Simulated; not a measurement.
# K2PdC2 (P-3m1): V_C, q = +1

One charge state (+1) of a vacancy in K2PdC2 (P-3m1), run in a cell of 60 host atoms with 1 C taken out.

Method: plane-wave PAW DFT, PBEsol; relaxation and single points of a defect supercell at fixed charge in a uniform background.

## (1) Set-up

The cell holds 59 atoms: 24 K, 12 Pd and 23 C. Cell: a = 10.174 Å, b = 15.261 Å, c = 10.454 Å, α = 90.0°, β = 90.0°, γ = 120.0°. It derives from K2PdC2 (space group P-3m1). Nearest the centre at fractional (0.500, 0.667, 0.311): C54 at 1.27 Å, Pd57 at 1.98 Å, K21 at 2.98 Å, K11 at 2.98 Å, K51 at 2.98 Å, Pd53 at 3.25 Å, K42 at 3.44 Å, K52 at 3.44 Å. The cell carries charge +1.

Structure file:

```xyz
59
Lattice="10.1739 0.0000 0.0000 -7.6304 13.2163 0.0000 0.0000 0.0000 10.4545" Properties=species:S:1:pos:R:3 pbc="T T T"
K     2.5435    1.4685    3.7628
K     0.0000    2.9369    1.4645
Pd    0.0000    0.0000    0.0000
C     0.0000    0.0000    3.2486
C     0.0000    0.0000    1.9786
K     2.5435    1.4685    8.9900
K     0.0000    2.9369    6.6917
Pd    0.0000    0.0000    5.2272
C     0.0000    0.0000    8.4759
C     0.0000    0.0000    7.2059
K     0.0000    5.8739    3.7628
K    -2.5435    7.3424    1.4645
Pd   -2.5435    4.4054    0.0000
C    -2.5435    4.4054    3.2486
C    -2.5435    4.4054    1.9786
K     0.0000    5.8739    8.9900
K    -2.5435    7.3424    6.6917
Pd   -2.5435    4.4054    5.2272
C    -2.5435    4.4054    8.4759
C    -2.5435    4.4054    7.2059
K    -2.5435   10.2793    3.7628
K    -5.0869   11.7478    1.4645
Pd   -5.0869    8.8108    0.0000
C    -5.0869    8.8108    3.2486
C    -5.0869    8.8108    1.9786
K    -2.5435   10.2793    8.9900
K    -5.0869   11.7478    6.6917
Pd   -5.0869    8.8108    5.2272
C    -5.0869    8.8108    8.4759
C    -5.0869    8.8108    7.2059
K     7.6304    1.4685    3.7628
K     5.0869    2.9369    1.4645
Pd    5.0869    0.0000    0.0000
C     5.0869    0.0000    3.2486
C     5.0869    0.0000    1.9786
K     7.6304    1.4685    8.9900
K     5.0869    2.9369    6.6917
Pd    5.0869    0.0000    5.2272
C     5.0869    0.0000    8.4759
C     5.0869    0.0000    7.2059
K     5.0869    5.8739    3.7628
K     2.5435    7.3424    1.4645
Pd    2.5435    4.4054    0.0000
C     2.5435    4.4054    3.2486
C     2.5435    4.4054    1.9786
K     5.0869    5.8739    8.9900
K     2.5435    7.3424    6.6917
Pd    2.5435    4.4054    5.2272
C     2.5435    4.4054    8.4759
C     2.5435    4.4054    7.2059
K     2.5435   10.2793    3.7628
K     0.0000   11.7478    1.4645
Pd    0.0000    8.8108    0.0000
C     0.0000    8.8108    1.9786
K     2.5435   10.2793    8.9900
K     0.0000   11.7478    6.6917
Pd    0.0000    8.8108    5.2272
C     0.0000    8.8108    8.4759
C     0.0000    8.8108    7.2059
```

Known beforehand: the electronic dielectric constant, (3.61, 3.61, 9.37), and the static one, (6.18, 6.18, 20.91), computed on the host (DFPT, PBEsol).

The cell's shortest repeat is 10.2 Å.

The total moment is held at 1 μB.

## (2) Relaxing the atoms, PBEsol

The atoms start from small random displacements. Forces are taken at one point at (¼, ¼, ¼). The cell holds 1 electron fewer than the neutral one, with a uniform background that keeps it neutral on the whole. The electron count is odd, so at least one spin is unpaired; this run locks the moment at 1 μB.

qp1_M1.relax/input.yaml reads:

```yaml
crystal:
  lattice:
    - [5.08693796, -3.0e-08, 0.0]
    - [-2.54346896, 4.40541752, 0.0]
    - [0.0, 0.0, 5.22724603]
  atoms:
    - { symbol: K, position: [0.66666667, 0.33333333, 0.71983697] }
    - { symbol: K, position: [0.33333333, 0.66666667, 0.28016303] }
    - { symbol: Pd, position: [0.0, 0.0, 0.0] }
    - { symbol: C, position: [0.0, 0.0, 0.62147987] }
    - { symbol: C, position: [0.0, 0.0, 0.37852013] }
  supercell: [2, 3, 2]
  defects: [{ vacancy: 53 }]
total_charge: 1
basis:
  ecutwfc: 420
  xc_grid: 2
hamiltonian:
  xc: pbesol
kpoints:
  mp_grid: { grid: [1, 1, 1], shift: [0.25, 0.25, 0.25] }
magnetization:
  spin_polarized: true
  initial_magnetization: 1
  spin_locking: { lock_magnetization: hard }
scf:
  occupations: { method: fixed }
  max_iter: 100
output:
  forces: true
  charged_corrections: { epsilon: [3.61, 3.61, 9.37], static_epsilon: [6.18, 6.18, 20.91] }
relax:
  f_tol: 0.02
  max_steps: 80
  random_displacement: { seed: 363 }
checkpoint:
  write: "../qp1_M1.relax.run"
  compress: false
  write_wavefunctions: true
  write_every: 100000
```

The run is started by

```sh
$ dft run input.yaml --threads 4 --pin off --max-ram 6594MiB --backend cpu --events-out ev --progress --plain --runs-dir out
```

Numbers of over 12 decimals in the logs are rounded to 6 here.

The program printed:

```text
[... repeated set-up lines and file paths are left out, and long positions are rounded to six places ...]
Engine: dft, aarch64-unknown-linux-gnu
Pseudopotentials: kind: paw
Pseudopotential: K, paw, valence charge 9, recommended cutoff 420 eV (normal), K.paw
Pseudopotential: Pd, paw, valence charge 18, recommended cutoff 420 eV (normal), Pd.paw
Pseudopotential: C, paw, valence charge 4, recommended cutoff 420 eV (normal), C.paw
Functional definition: PBEsol
  exchange = pbesol_x
  correlation = pbesol_c
Crystal: 59 atoms, lattice volume = 1405.716 Å³
Basis set: ecut = 420 eV, 27449 PW (Γ), exchange–correlation on 144×216×144 points (8 copies of the dense FFT grid, shifted against one another)
Bands: 321, of which v1, the nominal top of the filled ones, is band 262 counted from 1 (261 counted from 0)
Symmetry: 1 space group operations
k-points: 1
Non-local potential: K, projectors of the file, l = 0: 3, l = 1: 2, l = 2: 2
Non-local potential: Pd, projectors of the file, l = 0: 2, l = 1: 2, l = 2: 2, l = 3: 1
Non-local potential: C, projectors of the file, l = 0: 2, l = 1: 2, l = 2: 1
PAW form: soft (Blöchl's): semilocal exchange-correlation on the pseudo side does not see the compensation charge
PAW frozen core: K, regenerated for the run's functional, and the local potential with it (the file was generated under x = pbe(κ = 0.804, μ = 0.219515), c = pbe(β = 0.066725))
PAW frozen core: Pd, regenerated for the run's functional, and the local potential with it (the file was generated under x = pbe(κ = 0.804, μ = 0.219515), c = pbe(β = 0.066725))
PAW frozen core: C, regenerated for the run's functional, and the local potential with it (the file was generated under x = pbe(κ = 0.804, μ = 0.219515), c = pbe(β = 0.066725))
PAW one-centre angular grid: K, 110 points (default); XC on 64 Gauss nodes
PAW one-centre angular grid: Pd, 590 points (default); XC on 64 Gauss nodes
PAW one-centre angular grid: C, 110 points (default); XC on 64 Gauss nodes
Initial density: superposition of atomic densities (chi_scale 0.1, normalization cell, long waves kept (reshape's long-wave potential 0.11 eV rms))
Starting moments: Σ|m| = 1 μB on 59 of 59 sites
Initial wavefunctions: pseudopotential atomic-orbital guess
Functional: x = pbesol(κ = 0.804, μ = 0.123457), c = pbesol(β = 0.046)
SCF iter   1: F=—  HF=-125097.770858 eV  |F-HF|=—  |Δ(HF+E_count)|=         —  Δρ=1.34e-1 (↑1.34e-1 ↓1.34e-1)  dr2=1.88e3  dr2_m=1.98e-2  M=1.000 μB ∫|m|=1.014 μB  β_m=0.30  ethr=3.10e-3  ⟨swp⟩=5.0  Hψ=1954  notcnv=0  defer=110
preconditioner: auto → Resta (q_TF=auto, 2.314 Å⁻¹)  ε∞=3.8  [insulator: Δε(μ)=0.029 eV  Ē_g=11.514 eV  n_scr=300 (ndim 8)  ℏωp=19.3 eV  f_vac=0.001  ε∞_Penn≈3.8]
spin=Collinear: Resta preconditioning applied to the charge; magnetization (m = ρ↑ − ρ↓) channel mixes plain (no charge-response kernel on spin).
SCF iter   2: F=—  HF=-124972.477323 eV  |F-HF|=—  |Δ(HF+E_count)|=    1.25e2  Δρ=5.35e-2 (↑5.23e-2 ↓5.35e-2)  dr2=1.77e2  dr2_m=5.33e-2  M=1.000 μB ∫|m|=1.010 μB  β_m=0.27  ethr=3.10e-3  ⟨swp⟩=4.0  Hψ=1547  notcnv=0  defer=113
SCF iter   3: F=—  HF=-124941.217202 eV  |F-HF|=—  |Δ(HF+E_count)|=    3.13e1  Δρ=2.61e-2 (↑2.54e-2 ↓2.61e-2)  dr2=3.90e1  dr2_m=1.09e-1  M=1.000 μB ∫|m|=1.030 μB  β_m=0.56  ethr=3.10e-3  ⟨swp⟩=3.0  Hψ=1238  notcnv=0  defer=113
SCF iter   4: F=—  HF=-124934.850605 eV  |F-HF|=—  |Δ(HF+E_count)|=    6.37e0  Δρ=1.07e-2 (↑9.92e-3 ↓1.07e-2)  dr2=7.61e0  dr2_m=2.30e-2  M=1.000 μB ∫|m|=1.098 μB  β_m=0.55  ethr=3.10e-3  ⟨swp⟩=3.5  Hψ=1231  notcnv=0  defer=111
SCF iter   5: F=—  HF=-124934.382318 eV  |F-HF|=—  |Δ(HF+E_count)|=   4.68e-1  Δρ=8.36e-3 (↑8.36e-3 ↓7.61e-3)  dr2=5.64e0  dr2_m=7.57e-2  M=1.000 μB ∫|m|=1.821 μB  β_m=0.50  ethr=1.46e-3  ⟨swp⟩=3.0  Hψ=1270  notcnv=0  defer=114
SCF iter   6: F=—  HF=-124933.891305 eV  |F-HF|=—  |Δ(HF+E_count)|=   4.91e-1  Δρ=2.78e-3 (↑2.78e-3 ↓2.39e-3)  dr2=6.83e-1  dr2_m=1.34e-2  M=1.000 μB ∫|m|=1.193 μB  β_m=0.46  ethr=1.08e-3  ⟨swp⟩=2.5  Hψ=921  notcnv=0  defer=113
SCF iter   7: F=—  HF=-124933.898599 eV  |F-HF|=—  |Δ(HF+E_count)|=   7.29e-3  Δρ=6.45e-3 (↑6.45e-3 ↓1.61e-3)  dr2=2.11e0  dr2_m=1.23e-1  M=1.000 μB ∫|m|=2.595 μB  β_m=0.38  ethr=1.31e-4  ⟨swp⟩=3.0  Hψ=756  notcnv=0  defer=115  recentre
SCF iter   8: F=—  HF=-124933.910125 eV  |F-HF|=—  |Δ(HF+E_count)|=   1.15e-2  Δρ=2.48e-3 (↑2.48e-3 ↓1.02e-3)  dr2=3.19e-1  dr2_m=1.57e-2  M=1.000 μB ∫|m|=1.326 μB  β_m=0.39  ethr=1.31e-4  ⟨swp⟩=2.5  Hψ=906  notcnv=0  defer=115
SCF iter   9: F=—  HF=-124933.925899 eV  |F-HF|=—  |Δ(HF+E_count)|=   1.58e-2  Δρ=2.26e-3 (↑2.26e-3 ↓4.51e-4)  dr2=2.04e-1  dr2_m=1.62e-2  M=1.000 μB ∫|m|=1.416 μB  β_m=0.53  ethr=6.10e-5  ⟨swp⟩=2.0  Hψ=748  notcnv=0  defer=115
SCF iter  10: F=—  HF=-124933.926264 eV  |F-HF|=—  |Δ(HF+E_count)|=   3.65e-4  Δρ=1.99e-3 (↑1.99e-3 ↓3.58e-4)  dr2=1.02e-1  dr2_m=1.27e-2  M=1.000 μB ∫|m|=1.554 μB  β_m=0.76  ethr=3.90e-5  ⟨swp⟩=3.0  Hψ=650  notcnv=0  defer=115
SCF iter  11: F=—  HF=-124933.936425 eV  |F-HF|=—  |Δ(HF+E_count)|=   1.02e-2  Δρ=2.39e-3 (↑2.39e-3 ↓5.95e-4)  dr2=2.32e-1  dr2_m=1.39e-2  M=1.000 μB ∫|m|=1.835 μB  β_m=0.68  ethr=1.95e-5  ⟨swp⟩=4.0  Hψ=1056  notcnv=0  defer=115
SCF iter  12: F=—  HF=-124933.932909 eV  |F-HF|=—  |Δ(HF+E_count)|=   3.52e-3  Δρ=6.51e-3 (↑6.51e-3 ↓4.53e-4)  dr2=1.76e0  dr2_m=1.28e-1  M=1.000 μB ∫|m|=2.557 μB  β_m=0.44  ethr=1.95e-5  ⟨swp⟩=2.5  Hψ=1196  notcnv=0  defer=115  recentre
SCF iter  13: F=—  HF=-124933.925295 eV  |F-HF|=—  |Δ(HF+E_count)|=   7.61e-3  Δρ=1.12e-3 (↑1.12e-3 ↓2.18e-4)  dr2=2.50e-2  dr2_m=4.20e-3  M=1.000 μB ∫|m|=1.580 μB  β_m=0.27  ethr=1.95e-5  ⟨swp⟩=3.0  Hψ=725  notcnv=0  defer=115
SCF iter  14: F=—  HF=-124933.926573 eV  |F-HF|=—  |Δ(HF+E_count)|=   1.28e-3  Δρ=8.34e-4 (↑8.34e-4 ↓1.51e-4)  dr2=1.55e-2  dr2_m=2.23e-3  M=1.000 μB ∫|m|=1.640 μB  β_m=0.44  ethr=4.77e-6  ⟨swp⟩=3.0  Hψ=911  notcnv=0  defer=115
SCF iter  15: F=—  HF=-124933.927332 eV  |F-HF|=—  |Δ(HF+E_count)|=   7.60e-4  Δρ=8.12e-4 (↑8.12e-4 ↓1.16e-4)  dr2=1.74e-2  dr2_m=2.15e-3  M=1.000 μB ∫|m|=1.576 μB  β_m=0.51  ethr=2.96e-6  ⟨swp⟩=2.5  Hψ=897  notcnv=0  defer=115
SCF iter  16: F=—  HF=-124933.928167 eV  |F-HF|=—  |Δ(HF+E_count)|=   8.35e-4  Δρ=5.18e-4 (↑5.18e-4 ↓1.39e-4)  dr2=1.07e-2  dr2_m=7.53e-4  M=1.000 μB ∫|m|=1.595 μB  β_m=0.47  ethr=2.96e-6  ⟨swp⟩=2.5  Hψ=1052  notcnv=0  defer=115
SCF iter  17: F=—  HF=-124933.927377 eV  |F-HF|=—  |Δ(HF+E_count)|=   7.90e-4  Δρ=6.56e-4 (↑6.56e-4 ↓8.85e-5)  dr2=1.32e-2  dr2_m=1.41e-3  M=1.000 μB ∫|m|=1.569 μB  β_m=0.39  ethr=2.05e-6  ⟨swp⟩=2.5  Hψ=896  notcnv=0  defer=114
[...]
SCF iter   6: F=—  HF=-124936.215901 eV  |F-HF|=—  |Δ(HF+E_count)|=   1.07e-3  Δρ=6.47e-5 (↑6.47e-5 ↓2.05e-5)  dr2=7.69e-5  dr2_m=1.29e-5  M=1.000 μB ∫|m|=1.238 μB  β_m=0.82  ethr=1.30e-8  ⟨swp⟩=2.5  Hψ=1055  notcnv=0  defer=106
SCF iter   7: F=—  HF=-124936.215917 eV  |F-HF|=—  |Δ(HF+E_count)|=   1.58e-5  Δρ=5.39e-5 (↑5.39e-5 ↓2.77e-5)  dr2=9.42e-5  dr2_m=7.17e-6  M=1.000 μB ∫|m|=1.240 μB  β_m=0.50  ethr=1.30e-8  ⟨swp⟩=2.5  Hψ=1060  notcnv=0  defer=106
SCF iter   8: F=—  HF=-124936.215920 eV  |F-HF|=—  |Δ(HF+E_count)|=   2.61e-6  Δρ=3.70e-5 (↑3.70e-5 ↓1.50e-5)  dr2=2.65e-5  dr2_m=4.10e-6  M=1.000 μB ∫|m|=1.239 μB  β_m=0.57  ethr=1.30e-8  ⟨swp⟩=2.0  Hψ=1060  notcnv=0  defer=106
SCF iter   9: F=—  HF=-124936.215926 eV  |F-HF|=—  |Δ(HF+E_count)|=   6.01e-6  Δρ=2.07e-5 (↑2.07e-5 ↓1.12e-5)  dr2=1.14e-5  dr2_m=1.34e-6  M=1.000 μB ∫|m|=1.238 μB  β_m=0.66  ethr=5.06e-9  ⟨swp⟩=3.0  Hψ=1219  notcnv=0  defer=108
SCF iter  10: F=—  HF=-124936.215928 eV  |F-HF|=—  |Δ(HF+E_count)|=   2.07e-6  Δρ=1.09e-5 (↑1.09e-5 ↓6.91e-6)  dr2=4.96e-6  dr2_m=2.78e-7  M=1.000 μB ∫|m|=1.238 μB  β_m=0.69  ethr=2.18e-9  ⟨swp⟩=2.5  Hψ=1105  notcnv=0  defer=108
SCF iter  11: F=—  HF=-124936.215928 eV  |F-HF|=—  |Δ(HF+E_count)|=   3.60e-7  Δρ=6.52e-6 (↑6.52e-6 ↓5.45e-6)  dr2=2.68e-6  dr2_m=7.75e-8  M=1.000 μB ∫|m|=1.238 μB  β_m=0.67  ethr=9.48e-10  ⟨swp⟩=2.0  Hψ=1059  notcnv=0  defer=108
SCF iter  12: F=—  HF=-124936.215928 eV  |F-HF|=—  |Δ(HF+E_count)|=   8.21e-8  Δρ=2.87e-6 (↑2.87e-6 ↓2.07e-6)  dr2=5.51e-7  dr2_m=1.70e-8  M=1.000 μB ∫|m|=1.238 μB  β_m=0.66  ethr=5.12e-10  ⟨swp⟩=2.0  Hψ=987  notcnv=0  defer=109
SCF iter  13: F=—  HF=-124936.215928 eV  |F-HF|=—  |Δ(HF+E_count)|=   4.30e-8  Δρ=1.72e-6 (↑1.32e-6 ↓1.72e-6)  dr2=1.72e-7  dr2_m=4.10e-9  M=1.000 μB ∫|m|=1.238 μB  β_m=0.62  ethr=1.05e-10  ⟨swp⟩=2.0  Hψ=915  notcnv=0  defer=109
iter 14 did not close the SCF: its close was put off for a magnetic moment that had not settled (scf_convergence_deferred on its scf_iter line)
SCF iter  14: F=-124936.215928 eV  HF=-124936.215928 eV  |F-HF|=1.29e-8  |Δ(HF+E_count)|=   1.58e-8  Δρ=7.41e-7 (↑7.41e-7 ↓6.56e-7)  dr2=2.11e-8  dr2_m=2.69e-9  M=1.000 μB ∫|m|=1.238 μB  β_m=0.75  ethr=1.91e-11  ⟨swp⟩=4.0  Hψ=1753  notcnv=0
iter 15 did not close the SCF: its close was put off for a magnetic moment that had not settled (scf_convergence_deferred on its scf_iter line)
SCF iter  15: F=-124936.215928 eV  HF=-124936.215928 eV  |F-HF|=7.28e-11  |Δ(HF+E_count)|=   1.78e-8  Δρ=4.19e-7 (↑3.87e-7 ↓4.19e-7)  dr2=9.53e-9  dr2_m=7.35e-10  M=1.000 μB ∫|m|=1.238 μB  β_m=0.84  ethr=4.04e-12  ⟨swp⟩=1.0  Hψ=1706  notcnv=0
SCF iter  16: F=-124936.215928 eV  HF=-124936.215928 eV  |F-HF|=4.54e-9  |Δ(HF+E_count)|=   6.71e-9  Δρ=3.05e-7 (↑3.05e-7 ↓2.51e-7)  dr2=6.01e-9  dr2_m=1.45e-10  M=1.000 μB ∫|m|=1.238 μB  ethr=1.82e-12  ⟨swp⟩=1.0  Hψ=1709  notcnv=0
SCF 7 converged in 16 iterations: F = -124936.215928 eV  dr2 = 6.01e-9
relax step   7: F+E_penalty+E_count = -124936.21592819 eV  Δ(F+E_penalty+E_count) = -8.665e-4 eV  max|allowed force component| = 1.666e-2 eV/Å  Δτ_max = 0.0156 Å  (16 SCF iters, accepted)
NSCF: frozen V_eff on 1 k-points
the band table was solved once a step of the walk had ended and its energy, with any forces and stress, was formed, with the checks that follow a solve (2730 applications of the Hamiltonian). They found nothing against the state; [...]
SCF converged after 16 iterations
Stability checked in part: among states of this total moment the steps that led to this state did not find it unstable. No probe was made; neither looks for a lower state of another moment (fixed_total_moment; see scf.lower_state_search)
Magnetization: 1.0000 μB (262.0000 up, 261.0000 down)
Absolute magnetization: 1.2365 μB (∫|ρ↑−ρ↓|, with the PAW one-centre terms)
Spin contamination: 0.0332 ħ² per cell (⟨S²⟩ above its minimum at these occupations)
Per-site moments (μB) at R_I (Å): [(-2.966772939459804e-6, 1.234052), (7.129982110457062e-5, 1.227341), (-0.00338799, 0.815455), [... 56 left out ...]
Free energy (F): -124936.215928 eV
Harris-Foulkes:  -124936.215928 eV  (|F-HF|=4.54e-9)
Internal energy: -124936.215928 eV  (E = F + TS)
E sigma→0 (E₀):  -124936.215928 eV
Fermi energy:    4.870106 (↑ 4.870106, ↓ 4.786895) eV
--- Per-component energies (eV) ---
  E_band       = -7028.332208
  E_kinetic    = 14251.554228
  E_local      = -58464.470904  (includes V_loc(G=0)·N_el)
  E_nonlocal   = 3584.473240
  E_hartree    = 23100.056463
  E_xc         = -6281.206563
  E_vxc        = -7783.401151  (∫ρ·V_xc dr)
  E_paw        = -64688.399693  (= ΣΔE_a)
  E_vpaw       = -4816.601944  (= ΣTr[D̂ρ^β])
  E_aug_tail   = 0.002533  (compensation charges beyond the density's cutoff)
  E_ewald      = -36444.930077
  E_core_change = 6.704845  (= ΣΔE_core)
  E_smearing   = -0.000000  (= −TS)
  E_closure    = -0.000000  (closes the sum)
  E_deformation_potential = 11.843159  (in the stress; not in F)
  Σ components = -124936.215928   (vs F -124936.215928, Δ=0.00e0)
--- Forces (eV/Å), atoms counted from 1 ---
  atom   1  K     -0.00053990    -0.00087844     0.00125439
  atom   2  K     -0.00180764     0.00017252    -0.00000438
  [... 8 atoms left out ...]
  atom  11  K     -0.00509702    -0.00254973    -0.00079706
  atom  12  K     -0.00069510    -0.00588321    -0.00162449
  [... 8 atoms left out ...]
  atom  21  K     -0.00104283    -0.00024541     0.00200969
  [... 20 atoms left out ...]
  atom  42  K      0.00155398    -0.00115641    -0.00048435
  [... 8 atoms left out ...]
  atom  51  K      0.00015021     0.00377214    -0.00015853
  atom  52  K      0.00395685     0.00493961     0.00060591
  atom  53  Pd    -0.00279016     0.00033834    -0.00128400
  atom  54  C      0.00285637    -0.00346039     0.00552044
  [... 2 atoms left out ...]
  atom  57  Pd    -0.00018457     0.00137617     0.00660846
  [... 1 atom left out ...]
  atom  59  C      0.00043962    -0.00088464    -0.01665873
  max |Σ_I F_I| component: 9.35e-6 eV/Å
--- Charged-cell corrections in eV (Makov–Payne, q = +1.000 e, ε = [6.180, 6.180, 20.910]) ---
  F (periodic)     = -124936.215928  (uncorrected; the corrections below are reported, never added to it)
  E_corr1          = +0.154088  (monopole, q²α_M/2ε̄L, of the cell on which ε is isotropic)
  F Makov-Payne    = -124936.061840  (F + E_corr1; no measured alignment; for a localised charge, not one spread in a band: unchecked)
  no potential alignment in this run, which stands beside a crystal: run the host's input off dft write-host-input, and read the two finished runs by dft place-levels (neither reads a slab, a wire or a sheet, whose cell leaves a vacuum)
--- Band table (eV) ---
  k-point 0 ↑: bands = ["-79.5145", "-78.3450", "-78.0884", "-78.0779", [... 313 left out ...] "10.7384", "10.7844", "10.8036", "10.8307"]
  k-point 0 ↓: bands = ["-79.4174", "-78.3391", "-78.0850", "-78.0765", [... 313 left out ...] "10.7504", "10.7942", "10.8162", "10.8374"]
--- Relaxed structure (7 steps of the walk, 6 accepted, 0 SCFs on fresh bases) ---
  F+E_penalty+E_count = -124936.21592819 eV   max|allowed force component| = 1.666e-2 eV/Å
  atoms:
    - { symbol: K, position: [0.333169, 0.110848, 0.358084] }
    - { symbol: K, position: [0.165925, 0.220776, 0.139227] }
    [... 8 atoms left out ...]
    - { symbol: K, position: [0.333155, 0.443333, 0.359846] }
    - { symbol: K, position: [0.153679, 0.551964, 0.139383] }
    [... 8 atoms left out ...]
    - { symbol: K, position: [0.331636, 0.777210, 0.355488] }
    [... 20 atoms left out ...]
    - { symbol: K, position: [0.674938, 0.551464, 0.138567] }
    [... 8 atoms left out ...]
    - { symbol: K, position: [0.833752, 0.776606, 0.354459] }
    - { symbol: K, position: [0.673803, 0.898243, 0.138154] }
    - { symbol: Pd, position: [0.501490, 0.667900, 0.018034] }
    - { symbol: C, position: [0.501366, 0.667853, 0.198495] }
    [... 2 atoms left out ...]
    - { symbol: Pd, position: [0.500660, 0.667101, 0.501614] }
    [... 1 atom left out ...]
    - { symbol: C, position: [0.500673, 0.667082, 0.690561] }
```

Run time: 8.7 min. Hardware: 4 threads of Arm Neoverse V2, shared host; peak memory 4.6 GiB; 34 min of CPU time.

Step by step:

```csv
step,energy less that of the first step (eV),largest force component (eV/Å)
1,0.0000,6.2561
2,-1.9094,2.4117
3,-2.2727,0.4596
4,-2.2767,0.1052
5,-2.2725,0.0548
6,-2.2874,0.0239
7,-2.2882,0.0167
```

Relaxation step 5 was tried and not accepted.

The atoms that moved most (Å, from the sites as typed, ahead of the random displacement, the mean shift of all atoms taken out):

```csv
atom,dx,dy,dz,length
Pd53,0.002,0.018,0.196,0.197
K52,-0.002,0.125,-0.013,0.126
K42,0.112,-0.053,-0.009,0.124
K12,-0.108,-0.046,0.000,0.117
C54,0.001,0.017,0.104,0.105
K17,-0.054,-0.023,0.045,0.074
K47,0.054,-0.027,0.041,0.073
K56,-0.002,0.068,0.028,0.073
```

The largest force component ends at 0.0167 eV/Å, within the tolerance of 0.02 eV/Å. The energy fell by 2.29 eV, counted from the randomly displaced start.

Neighbours of the ideal centre at the end:

```csv
atom,distance (Å)
C54,1.174
Pd57,1.996
K51,2.976
K21,2.981
K11,2.996
Pd53,3.060
K12,3.538
K52,3.553
K42,3.554
```

(Continued in part 2 of 2.)

[Logs are printed without paths, hosts, clocks, repeated set-up lines and the standing remarks that a program may print on its own settings, such as how far it seeks lower states.]

[Hosts, paths, dates, database ids (printed as entryN), source tags and the programs' standing remarks are cut or masked in the printed files.]

[A defect's name tells the site on which it was built; relaxed atoms can leave that site.]

[For some hosts the program warned that the k-mesh of the response run may be too coarse for force constants and the static dielectric constant; such warnings are not shown here.]
